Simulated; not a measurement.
**The substitutional impurity Sr_B in BP (F-43m) at charge +1**

How does the lattice of BP (F-43m) respond to Sr_B at charge +1, and which states lie at the filling edge? The model is a cell of 54 host atoms with 1 B taken out and 1 Sr put in.

Program: an electronic-structure code. Level of theory: plane-wave PAW DFT, r2SCAN; relaxation and single points of a defect supercell at fixed charge in a uniform background. Results are calculated unless marked as measured.

**1. Set-up**

The cell holds 54 atoms: 26 B, 27 P and 1 Sr. Cell: a = 9.623 Å, b = 9.623 Å, c = 9.623 Å, α = 60.0°, β = 60.0°, γ = 60.0°. It derives from BP (space group F-43m). Nearest the centre at fractional (0.667, 0.333, 0.667): Sr47 at 0.00 Å, P22 at 1.96 Å, P40 at 1.96 Å, P24 at 1.96 Å, P28 at 1.96 Å, B41 at 3.21 Å, B35 at 3.21 Å, B29 at 3.21 Å. The cell carries charge +1.

Structure file:

```xyz
54
Lattice="0.0000 6.8046 6.8046 6.8046 0.0000 6.8046 6.8046 6.8046 0.0000" Properties=species:S:1:pos:R:3 pbc="T T T"
B     0.0000    0.0000    0.0000
P     3.4023    3.4023    3.4023
B     2.2682    2.2682    0.0000
P     5.6705    5.6705    3.4023
B     4.5364    4.5364    0.0000
P     7.9386    7.9386    3.4023
B     2.2682    0.0000    2.2682
P     5.6705    3.4023    5.6705
B     4.5364    2.2682    2.2682
P     7.9386    5.6705    5.6705
B     6.8046    4.5364    2.2682
P    10.2068    7.9386    5.6705
B     4.5364    0.0000    4.5364
P     7.9386    3.4023    7.9386
B     6.8046    2.2682    4.5364
P    10.2068    5.6705    7.9386
B     9.0727    4.5364    4.5364
P    12.4750    7.9386    7.9386
B     0.0000    2.2682    2.2682
P     3.4023    5.6705    5.6705
B     2.2682    4.5364    2.2682
P     5.6705    7.9386    5.6705
B     4.5364    6.8046    2.2682
P     7.9386   10.2068    5.6705
B     2.2682    2.2682    4.5364
P     5.6705    5.6705    7.9386
B     4.5364    4.5364    4.5364
P     7.9386    7.9386    7.9386
B     6.8046    6.8046    4.5364
P    10.2068   10.2068    7.9386
B     4.5364    2.2682    6.8046
P     7.9386    5.6705   10.2068
B     6.8046    4.5364    6.8046
P    10.2068    7.9386   10.2068
B     9.0727    6.8046    6.8046
P    12.4750   10.2068   10.2068
B     0.0000    4.5364    4.5364
P     3.4023    7.9386    7.9386
B     2.2682    6.8046    4.5364
P     5.6705   10.2068    7.9386
B     4.5364    9.0727    4.5364
P     7.9386   12.4750    7.9386
B     2.2682    4.5364    6.8046
P     5.6705    7.9386   10.2068
B     4.5364    6.8046    6.8046
P     7.9386   10.2068   10.2068
Sr    6.8046    9.0727    6.8046
P    10.2068   12.4750   10.2068
B     4.5364    4.5364    9.0727
P     7.9386    7.9386   12.4750
B     6.8046    6.8046    9.0727
P    10.2068   10.2068   12.4750
B     9.0727    9.0727    9.0727
P    12.4750   12.4750   12.4750
```

The host's dielectric constants go in as inputs: 9.31 for the electrons alone, 9.42 with the ions, computed on the host (DFPT, PBEsol, on the r2SCAN cell), and a cell off the functional's own equilibrium shifts the ionic part.

The cell's shortest repeat is 9.6 Å.

The run is spin-polarised, with the moment locked to 2 μB.

**2. Relaxation, r2SCAN**

Each atom starts 0.05 Å or so off its site in a random direction: a symmetric start keeps its symmetry, and would miss off-centre moves and Jahn–Teller distortions. Forces are taken on a 2×2×2 shifted mesh. The cell holds 1 electron fewer than the neutral one, with a uniform background that keeps it neutral on the whole. The moment is locked at 2 μB to get this spin state; other moments, where tried, are runs of their own.

qp1_M2.relax/input.yaml reads:

```yaml
crystal:
  lattice:
    - [0.0, 2.26818541, 2.26818541]
    - [2.26818541, 0.0, 2.26818541]
    - [2.26818541, 2.26818541, 0.0]
  atoms:
    - { symbol: B, position: [0.0, 0.0, 0.0] }
    - { symbol: P, position: [0.75, 0.75, 0.75] }
  supercell: [3, 3, 3]
  defects: [{ substitution: { at: 46, symbol: Sr } }]
total_charge: 1
basis:
  ecutwfc: 500
  xc_grid: 2
hamiltonian:
  xc: r2scan
  pseudopotentials: { kind: paw, paw: { folder: soft_1 } }
kpoints:
  mp_grid: { grid: [2, 2, 2], shift: [0.5, 0.5, 0.5] }
magnetization:
  spin_polarized: true
  initial_magnetization: 2
  spin_locking: { lock_magnetization: hard }
scf:
  occupations: { method: fixed }
  max_iter: 100
output:
  forces: true
  charged_corrections: { epsilon: 9.31, static_epsilon: 9.42 }
relax:
  f_tol: 0.02
  max_steps: 80
  random_displacement: { amplitude: 0.05, seed: 3003 }
checkpoint:
  write: "../qp1_M2.relax.run"
  compress: false
  write_wavefunctions: true
  write_every: 100000
```

Started as:

```
$ dft run input.yaml --threads 4 --pin off --max-ram 7536MiB --backend cpu --events-out ev --progress --plain --runs-dir out
```

Numbers of over 12 decimals in the logs are rounded to 6 here.

Log:

```text
[... repeated set-up lines and file paths are left out, and long positions are rounded to six places ...]
Warning: This run holds its total moment fixed (magnetization.spin_locking.lock_magnetization: hard) and mixes its density by anderson or broyden (scf.mixing.algorithm, typed or taken by auto). [...]
Engine: dft, aarch64-unknown-linux-gnu
Pseudopotentials: kind: paw
Pseudopotential: B, paw, valence charge 3, recommended cutoff 500 eV (meta_gga), soft_1/B.paw
Pseudopotential: P, paw, valence charge 5, recommended cutoff 500 eV (meta_gga), soft_1/P.paw
Pseudopotential: Sr, paw, valence charge 10, recommended cutoff 500 eV (meta_gga), soft_1/Sr.paw
Functional definition: r2SCAN
  parameter k0 = 0.174
  parameter k1 = 0.065
  parameter a1 = 4.9479
  exchange = r2scan_x(k0 = k0, k1 = k1, a1 = a1)
  correlation = r2scan_c
Crystal: 54 atoms, lattice volume = 630.129 Å³
Basis set: ecut = 500 eV, 16049 PW (Γ), exchange–correlation on 144×144×144 points (8 copies of the dense FFT grid, shifted against one another)
Bands: 166, of which v1, the nominal top of the filled ones, is band 111 counted from 1 (110 counted from 0)
Symmetry: 1 space group operations
k-points: 4 of 8 (time reversal used)
Non-local potential: B, projectors of the file, l = 0: 2, l = 1: 2, l = 2: 1
Non-local potential: P, projectors of the file, l = 0: 2, l = 1: 2, l = 2: 1
Non-local potential: Sr, projectors of the file, l = 0: 3, l = 1: 2, l = 2: 2
PAW form: soft (Blöchl's): semilocal exchange-correlation on the pseudo side does not see the compensation charge
PAW frozen core: B, regenerated for the run's functional (the file was generated under x = pbe(κ = 0.804, μ = 0.219515), c = pbe(β = 0.066725))
PAW frozen core: P, regenerated for the run's functional (the file was generated under x = pbe(κ = 0.804, μ = 0.219515), c = pbe(β = 0.066725))
PAW frozen core: Sr, regenerated for the run's functional (the file was generated under x = pbe(κ = 0.804, μ = 0.219515), c = pbe(β = 0.066725))
PAW one-centre angular grid: B, 302 points (default); XC on 223 of its mesh's 2233 points in the sphere
PAW one-centre angular grid: P, 302 points (default); XC on 160 Gauss nodes
PAW one-centre angular grid: Sr, 302 points (default); XC on 160 Gauss nodes
Initial density: superposition of atomic densities (chi_scale 0.1, normalization cell, long waves kept (reshape's long-wave potential 0.11 eV rms))
Starting moments: Σ|m| = 2 μB on 54 of 54 sites
Initial wavefunctions: pseudopotential atomic-orbital guess
Functional: x = r2scan, c = r2scan; τ floored in thin density (d = 2e-4 eV/Å³)
SCF iter   1: F=—  HF=-28154.313818 eV  |F-HF|=—  |Δ(HF+E_count)|=         —  Δρ=4.71e-2 (↑4.71e-2 ↓4.50e-2)  dr2=1.37e2  dr2_τ=1.96e0  dr2_m=2.62e-2  M=2.000 μB ∫|m|=2.000 μB  β_m=1.20  ethr=3.10e-3  ⟨swp⟩=7.2  Hψ=6292  notcnv=0  defer=416
preconditioner: auto → Resta (q_TF=auto, 2.293 Å⁻¹)  ε∞=4.6  [insulator: Δε(μ)=0.041 eV  Ē_g=11.349 eV  n_scr=136 (ndim 8)  ℏωp=21.6 eV  f_vac=0.000  ε∞_Penn≈4.6]
spin=Collinear: Resta preconditioning applied to the charge; magnetization (m = ρ↑ − ρ↓) channel mixes plain (no charge-response kernel on spin).
SCF iter   2: F=—  HF=-28136.740616 eV  |F-HF|=—  |Δ(HF+E_count)|=    1.76e1  Δρ=3.04e-2 (↑3.04e-2 ↓2.98e-2)  dr2=2.66e1  dr2_τ=3.05e-1  dr2_m=4.99e-2  M=2.000 μB ∫|m|=2.047 μB  β_m=1.20  ethr=3.10e-3  ⟨swp⟩=4.9  Hψ=2472  notcnv=0  defer=424  κ⁻¹=1.0e0(r=1)
SCF iter   3: F=—  HF=-28134.671235 eV  |F-HF|=—  |Δ(HF+E_count)|=    2.07e0  Δρ=1.88e-2 (↑1.84e-2 ↓1.88e-2)  dr2=8.47e0  dr2_τ=2.78e-2  dr2_m=1.11e-2  M=2.000 μB ∫|m|=2.154 μB  β_m=1.20  ethr=3.10e-3  ⟨swp⟩=3.9  Hψ=1913  notcnv=0  defer=424  κ⁻¹=4.2e-2(r=2)
SCF iter   4: F=—  HF=-28133.760676 eV  |F-HF|=—  |Δ(HF+E_count)|=   9.11e-1  Δρ=7.39e-3 (↑7.39e-3 ↓6.89e-3)  dr2=1.27e0  dr2_τ=6.15e-3  dr2_m=1.10e-2  M=2.000 μB ∫|m|=2.166 μB  β_m=1.20  ethr=3.10e-3  ⟨swp⟩=3.5  Hψ=2263  notcnv=0  defer=424  κ⁻¹=7.7e-3(r=3)
SCF iter   5: F=—  HF=-28133.737206 eV  |F-HF|=—  |Δ(HF+E_count)|=   2.35e-2  Δρ=2.89e-3 (↑2.88e-3 ↓2.89e-3)  dr2=2.31e-1  dr2_τ=8.07e-4  dr2_m=1.17e-3  M=2.000 μB ∫|m|=2.099 μB  β_m=1.20  ethr=5.74e-4  ⟨swp⟩=4.0  Hψ=1844  notcnv=0  defer=424  κ⁻¹=1.2e-3(r=4)
SCF iter   6: F=—  HF=-28133.739332 eV  |F-HF|=—  |Δ(HF+E_count)|=   2.13e-3  Δρ=1.21e-3 (↑1.21e-3 ↓1.16e-3)  dr2=4.10e-2  dr2_τ=4.24e-4  dr2_m=4.00e-4  M=2.000 μB ∫|m|=2.099 μB  β_m=1.20  ethr=1.04e-4  ⟨swp⟩=2.6  Hψ=1830  notcnv=0  defer=424  κ⁻¹=3.1e-4(r=5)
SCF iter   7: F=—  HF=-28133.744567 eV  |F-HF|=—  |Δ(HF+E_count)|=   5.23e-3  Δρ=5.51e-4 (↑5.51e-4 ↓5.48e-4)  dr2=4.09e-3  dr2_τ=1.15e-4  dr2_m=2.02e-4  M=2.000 μB ∫|m|=2.100 μB  β_m=1.20  ethr=1.85e-5  ⟨swp⟩=3.5  Hψ=2020  notcnv=0  defer=424  κ⁻¹=3.2e-5(r=6)
SCF iter   8: F=—  HF=-28133.746141 eV  |F-HF|=—  |Δ(HF+E_count)|=   1.57e-3  Δρ=3.33e-4 (↑3.25e-4 ↓3.33e-4)  dr2=1.44e-3  dr2_τ=4.00e-5  dr2_m=6.68e-6  M=2.000 μB ∫|m|=2.095 μB  β_m=1.20  ethr=1.84e-6  ⟨swp⟩=2.0  Hψ=2260  notcnv=0  defer=424  κ⁻¹=7.9e-6(r=7)
SCF iter   9: F=—  HF=-28133.746884 eV  |F-HF|=—  |Δ(HF+E_count)|=   7.43e-4  Δρ=1.51e-4 (↑1.34e-4 ↓1.51e-4)  dr2=3.87e-4  dr2_τ=7.23e-6  dr2_m=1.29e-5  M=2.000 μB ∫|m|=2.095 μB  β_m=1.20  ethr=6.47e-7  ⟨swp⟩=2.5  Hψ=1877  notcnv=0  defer=424  κ⁻¹=1.6e-6(r=8)
SCF iter  10: F=—  HF=-28133.747038 eV  |F-HF|=—  |Δ(HF+E_count)|=   1.54e-4  Δρ=4.02e-5 (↑4.02e-5 ↓3.81e-5)  dr2=2.70e-5  dr2_τ=2.71e-7  dr2_m=8.97e-7  M=2.000 μB ∫|m|=2.097 μB  β_m=1.20  ethr=1.74e-7  ⟨swp⟩=2.5  Hψ=1817  notcnv=0  defer=424  κ⁻¹=2.5e-6(r=8)
SCF iter  11: F=-28133.747046 eV  HF=-28133.747049 eV  |F-HF|=3.32e-6  |Δ(HF+E_count)|=   1.17e-5  Δρ=1.54e-5 (↑1.54e-5 ↓1.46e-5)  dr2=5.43e-6  dr2_τ=7.33e-8  dr2_m=5.26e-8  M=2.000 μB ∫|m|=2.096 μB  ethr=4.50e-9  ⟨swp⟩=5.5  Hψ=4090  notcnv=0
SCF 1 converged in 11 iterations: F = -28133.747046 eV  dr2 = 5.43e-6
  greatest PAW one-centre occupation: 0.991 electrons in one spin orbital (limit 2), on the Sr atom at site 46 (counted from 0), in its partial waves of l = 0
relax step   1: F+E_penalty+E_count = -28133.74704601 eV  Δ(F+E_penalty+E_count) = +0.000e0 eV  max|allowed force component| = 1.136e1 eV/Å  Δτ_max = 0.0000 Å  (11 SCF iters, dr2 threshold 1.00e-5 eV, accepted)
[... the SCF cycles and remarks between the steps are left out from here to the last step ...]
relax step   2: F+E_penalty+E_count = -28143.54455093 eV  Δ(F+E_penalty+E_count) = -9.798e0 eV  max|allowed force component| = 6.449e0 eV/Å  Δτ_max = 0.1993 Å  (8 SCF iters, dr2 threshold 1.00e-4 eV, accepted)
[...]
SCF iter   4: F=—  HF=-28151.451014 eV  |F-HF|=—  |Δ(HF+E_count)|=   4.06e-6  Δρ=4.89e-5 (↑4.49e-5 ↓4.89e-5)  dr2=3.84e-5  dr2_τ=1.90e-7  dr2_m=2.51e-7  M=2.000 μB ∫|m|=2.164 μB  β_m=1.20  ethr=7.60e-8  ⟨swp⟩=2.0  Hψ=1818  notcnv=0  defer=423  κ⁻¹=3.7e-3(r=3)
SCF iter   5: F=—  HF=-28151.450799 eV  |F-HF|=—  |Δ(HF+E_count)|=   2.15e-4  Δρ=1.32e-5 (↑1.32e-5 ↓1.06e-5)  dr2=2.59e-6  dr2_τ=3.32e-8  dr2_m=1.28e-7  M=2.000 μB ∫|m|=2.164 μB  β_m=1.20  ethr=1.73e-8  ⟨swp⟩=2.2  Hψ=1878  notcnv=0  defer=423  κ⁻¹=5.8e-4(r=4)
SCF iter   6: F=—  HF=-28151.450800 eV  |F-HF|=—  |Δ(HF+E_count)|=   1.12e-6  Δρ=6.71e-6 (↑6.71e-6 ↓6.05e-6)  dr2=8.78e-7  dr2_τ=8.68e-9  dr2_m=1.89e-8  M=2.000 μB ∫|m|=2.164 μB  β_m=1.20  ethr=1.17e-9  ⟨swp⟩=2.8  Hψ=1838  notcnv=0  defer=423  κ⁻¹=2.0e-4(r=5)
SCF iter   7: F=—  HF=-28151.450800 eV  |F-HF|=—  |Δ(HF+E_count)|=   2.19e-7  Δρ=3.09e-6 (↑2.72e-6 ↓3.09e-6)  dr2=1.24e-7  dr2_τ=1.87e-9  dr2_m=8.03e-9  M=2.000 μB ∫|m|=2.164 μB  β_m=1.20  ethr=3.96e-10  ⟨swp⟩=2.9  Hψ=1851  notcnv=0  defer=423  κ⁻¹=3.5e-5(r=6)
SCF iter   8: F=—  HF=-28151.450800 eV  |F-HF|=—  |Δ(HF+E_count)|=   1.11e-7  Δρ=1.47e-6 (↑1.47e-6 ↓1.44e-6)  dr2=3.05e-8  dr2_τ=4.71e-10  dr2_m=1.11e-9  M=2.000 μB ∫|m|=2.164 μB  β_m=1.20  ethr=4.50e-11  ⟨swp⟩=5.0  Hψ=4054  notcnv=0  κ⁻¹=8.4e-6(r=7)
SCF iter   9: F=-28151.450800 eV  HF=-28151.450800 eV  |F-HF|=4.22e-9  |Δ(HF+E_count)|=   1.51e-8  Δρ=7.40e-7 (↑7.25e-7 ↓7.40e-7)  dr2=7.78e-9  dr2_τ=9.27e-11  dr2_m=2.07e-10  M=2.000 μB ∫|m|=2.164 μB  ethr=1.38e-11  ⟨swp⟩=4.5  Hψ=3480  notcnv=0
SCF 17 converged in 9 iterations: F = -28151.450800 eV  dr2 = 7.78e-9
relax step  17: F+E_penalty+E_count = -28151.45080034 eV  Δ(F+E_penalty+E_count) = -1.033e-4 eV  max|allowed force component| = 6.418e-3 eV/Å  Δτ_max = 0.0072 Å  (9 SCF iters, accepted)
NSCF: frozen V_eff on 4 k-points
the band table was solved once a step of the walk had ended and its energy, with any forces and stress, was formed, with the checks that follow a solve (7987 applications of the Hamiltonian). They found nothing against the state; [...]
iter 1 solved again at ethr=3.51e-12 eV; its pass at ethr=3.10e-3 eV (dr2=7.79e-9 eV) is discarded
SCF iter   1: F=—  HF=-28151.450800 eV  |F-HF|=—  |Δ(HF+E_count)|=         —  Δρ=7.40e-7 (↑7.25e-7 ↓7.40e-7)  dr2=7.78e-9  dr2_τ=9.26e-11  dr2_m=2.06e-10  M=2.000 μB ∫|m|=2.164 μB  β_m=1.20  ethr=3.51e-12  ⟨swp⟩=1.1  Hψ=3689  notcnv=0
SCF iter   2: F=-28151.450800 eV  HF=-28151.450800 eV  |F-HF|=2.46e-9  |Δ(HF+E_count)|=   3.07e-9  Δρ=5.40e-7 (↑5.34e-7 ↓5.40e-7)  dr2=4.38e-9  dr2_τ=4.84e-11  dr2_m=2.45e-11  M=2.000 μB ∫|m|=2.164 μB  ethr=3.51e-12  ⟨swp⟩=3.0  Hψ=2723  notcnv=0
SCF 18 converged in 2 iterations: F = -28151.450800 eV  dr2 = 4.38e-9
NSCF: frozen V_eff on 4 k-points
the band table was solved once a step of the walk had ended and its energy, with any forces and stress, was formed, with the checks that follow a solve (4977 applications of the Hamiltonian). They found nothing against the state; [...]
SCF converged after 2 iterations
Stability not checked: this state was not tested for a lower state beside it, because the mixer in use, unlike msr1, does not test its closes by its own steps (another_mixer; see scf.mixing.algorithm and scf.lower_state_search)
Magnetization: 2.0000 μB (112.0000 up, 110.0000 down)
Absolute magnetization: 2.1674 μB (∫|ρ↑−ρ↓|, with the PAW one-centre terms)
Spin contamination: 0.0152 ħ² per cell (⟨S²⟩ above its minimum at these occupations)
Per-site moments (μB) at R_I (Å): [(0.000757364, 0.806213), (0.026434, 0.810857), (0.00151344, 0.808097), [... 51 left out ...]
Free energy (F): -28151.450800 eV
Harris-Foulkes:  -28151.450800 eV  (|F-HF|=2.46e-9)
Internal energy: -28151.450800 eV  (E = F + TS)
E sigma→0 (E₀):  -28151.450800 eV
Fermi energy:    10.184049 (↑ 10.196788, ↓ 9.723118) eV
--- Per-component energies (eV) ---
  E_band       = 502.225530
  E_kinetic    = 3465.138589
  E_local      = -2180.278877  (includes V_loc(G=0)·N_el)
  E_nonlocal   = 1275.618623
  E_hartree    = 597.168122
  E_xc         = -2875.787259
  E_vxc        = -3075.266066  (∫ρ·V_xc dr)
  E_paw        = -20065.131130  (= ΣΔE_a)
  E_vpaw       = -317.976317  (= ΣTr[D̂ρ^β])
  E_aug_tail   = 0.000000  (compensation charges beyond the density's cutoff)
  E_vtau       = 140.653316  (kinetic-family band-sum trace: ∫τ·v_τ [+ j·A + Jᵃ·Aᵃ] dr)
  E_ewald      = -8365.100594
  E_core_change = -3.078275  (= ΣΔE_core)
  E_smearing   = -0.000000  (= −TS)
  E_closure    = -0.000000  (closes the sum)
  E_deformation_potential = 16.887306  (in the stress; not in F)
  Σ components = -28151.450800   (vs F -28151.450800, Δ=0.00e0)
--- Forces (eV/Å), atoms counted from 1 ---
  atom   1  B     -0.00066583     0.00188960    -0.00082647
  atom   2  P     -0.00087114    -0.00022296    -0.00125260
  [... 19 atoms left out ...]
  atom  22  P     -0.00096660     0.00030580    -0.00106206
  [... 1 atom left out ...]
  atom  24  P     -0.00141617    -0.00253955    -0.00052369
  atom  25  B     -0.00243557    -0.00305167    -0.00209790
  [... 2 atoms left out ...]
  atom  28  P     -0.00153784    -0.00149453    -0.00146059
  atom  29  B      0.00165420    -0.00243014    -0.00115255
  [... 5 atoms left out ...]
  atom  35  B      0.00024420    -0.00039681     0.00024813
  [... 4 atoms left out ...]
  atom  40  P     -0.00053714    -0.00276583    -0.00151574
  atom  41  B     -0.00002290     0.00358715     0.00005738
  [... 3 atoms left out ...]
  atom  45  B     -0.00114528    -0.00230620     0.00164611
  [... 1 atom left out ...]
  atom  47  Sr    -0.00194988     0.00175378    -0.00200979
  [... 7 atoms left out ...]
  max |Σ_I F_I| component: 6.11e-3 eV/Å
--- Charged-cell corrections in eV (Makov–Payne, q = +1.000 e, ε = 9.420) ---
  F (periodic)     = -28151.450800  (uncorrected; the corrections below are reported, never added to it)
  E_corr1          = +0.257494  (monopole, q²α_M/2εL)
  F Makov-Payne    = -28151.193306  (F + E_corr1; no measured alignment; for a localised charge, not one spread in a band: unchecked)
  no potential alignment in this run, which stands beside a crystal: run the host's input off dft write-host-input, and read the two finished runs by dft place-levels (neither reads a slab, a wire or a sheet, whose cell leaves a vacuum)
--- Band table (eV; the first three rows and the last of 8) ---
  k-point 0 ↑: bands = ["-25.7359", "-7.9486", "-7.9478", "-7.5437", [... 158 left out ...] "16.1678", "16.1680", "16.2588", "16.6705"]
  k-point 1 ↑: bands = ["-25.7359", "-7.9698", "-7.9514", "-7.5373", [... 158 left out ...] "15.9486", "16.0690", "16.0957", "16.1464"]
  [... further k-points left out ...]
--- Relaxed structure (17 steps of the walk, 13 accepted, 0 SCFs on fresh bases) ---
  F+E_penalty+E_count = -28151.45080034 eV   max|allowed force component| = 6.418e-3 eV/Å
  atoms:
    - { symbol: B, position: [-0.000266, -0.001562, -0.001158] }
    - { symbol: P, position: [0.249148, 0.249980, 0.248265] }
    [... 19 atoms left out ...]
    - { symbol: P, position: [0.580051, 0.247106, 0.579156] }
    [... 1 atom left out ...]
    - { symbol: P, position: [0.548105, 0.215158, 1.008270] }
    - { symbol: B, position: [0.324638, 0.336036, -0.001771] }
    [... 2 atoms left out ...]
    - { symbol: P, position: [0.548069, 0.676272, 0.547180] }
    - { symbol: B, position: [0.334783, 0.332914, 0.664972] }
    [... 5 atoms left out ...]
    - { symbol: B, position: [0.324637, 0.666130, 0.668076] }
    [... 4 atoms left out ...]
    - { symbol: P, position: [1.009168, 0.215154, 0.547213] }
    - { symbol: B, position: [0.665850, 0.001830, 0.664961] }
    [... 3 atoms left out ...]
    - { symbol: B, position: [0.665860, 0.332915, 0.333888] }
    [... 1 atom left out ...]
    - { symbol: Sr, position: [0.694647, 0.361790, 0.693747] }
    [... 7 atoms left out ...]
```

The job ended after 18 min (4 threads of Arm Neoverse V2, shared host; peak memory 3.6 GiB; 69 min of CPU time).

Step by step:

| step | energy less that of the first step (eV) | largest force component (eV/Å) |
| --- | --- | --- |
| 1 | 0.0000 | 11.3600 |
| 2 | -9.7975 | 6.4490 |
| 3 | -15.0732 | 2.8870 |
| 4 | -17.1691 | 0.8733 |
| 5 | -17.4224 | 0.4118 |
| 6 | -17.5437 | 0.3110 |
| 7 | -17.6094 | 0.2233 |
| 8 | -17.6744 | 0.1957 |
| 9 | -17.6727 | 0.3092 |
| 10 | -17.6905 | 0.0735 |
| 11 | -17.6986 | 0.0435 |
| 12 | -17.6973 | 0.1265 |
| 13 | -17.7031 | 0.0112 |
| 14 | -17.7019 | 0.0490 |
| 15 | -17.7037 | 0.0188 |
| 16 | -17.7033 | 0.0416 |
| 17 | -17.7038 | 0.0064 |

Relaxation steps 9, 12, 14, 16 were tried and not accepted.

The atoms that moved most (Å, from the sites as typed, ahead of the random displacement, the mean shift of all atoms taken out):

| atom | dx | dy | dz | length |
| --- | --- | --- | --- | --- |
| P28 | 0.387 | -0.483 | 0.387 | 0.730 |
| P40 | -0.482 | 0.387 | 0.387 | 0.729 |
| P24 | 0.387 | 0.387 | -0.482 | 0.729 |
| Sr47 | 0.378 | 0.378 | 0.379 | 0.655 |
| B51 | -0.068 | -0.046 | 0.006 | 0.083 |
| B35 | 0.006 | -0.046 | -0.068 | 0.083 |
| B5 | -0.046 | 0.007 | -0.068 | 0.083 |
| B37 | -0.068 | 0.007 | -0.046 | 0.083 |

The largest force component ends at 0.0064 eV/Å, within the tolerance of 0.02 eV/Å. The energy fell by 17.70 eV, counted from the randomly displaced start.

Neighbours of Sr47 at the end:

| atom | distance (Å) |
| --- | --- |
| P28 | 2.567 |
| P40 | 2.567 |
| P24 | 2.567 |
| P22 | 2.702 |
| B53 | 2.762 |
| B11 | 2.763 |
| B43 | 2.763 |
| P46 | 3.190 |
| P30 | 3.190 |
| P42 | 3.190 |

(Continued in part 2 of 2.)

[Logs are printed without paths, hosts, clocks, repeated set-up lines and the standing remarks that a program may print on its own settings, such as how far it seeks lower states.]

[Hosts, paths, dates, database ids (printed as entryN), source tags and the programs' standing remarks are cut or masked in the printed files.]

[A defect's name tells the site on which it was built; relaxed atoms can leave that site.]

[For some hosts the program warned that the k-mesh of the response run may be too coarse for force constants and the static dielectric constant; such warnings are not shown here.]
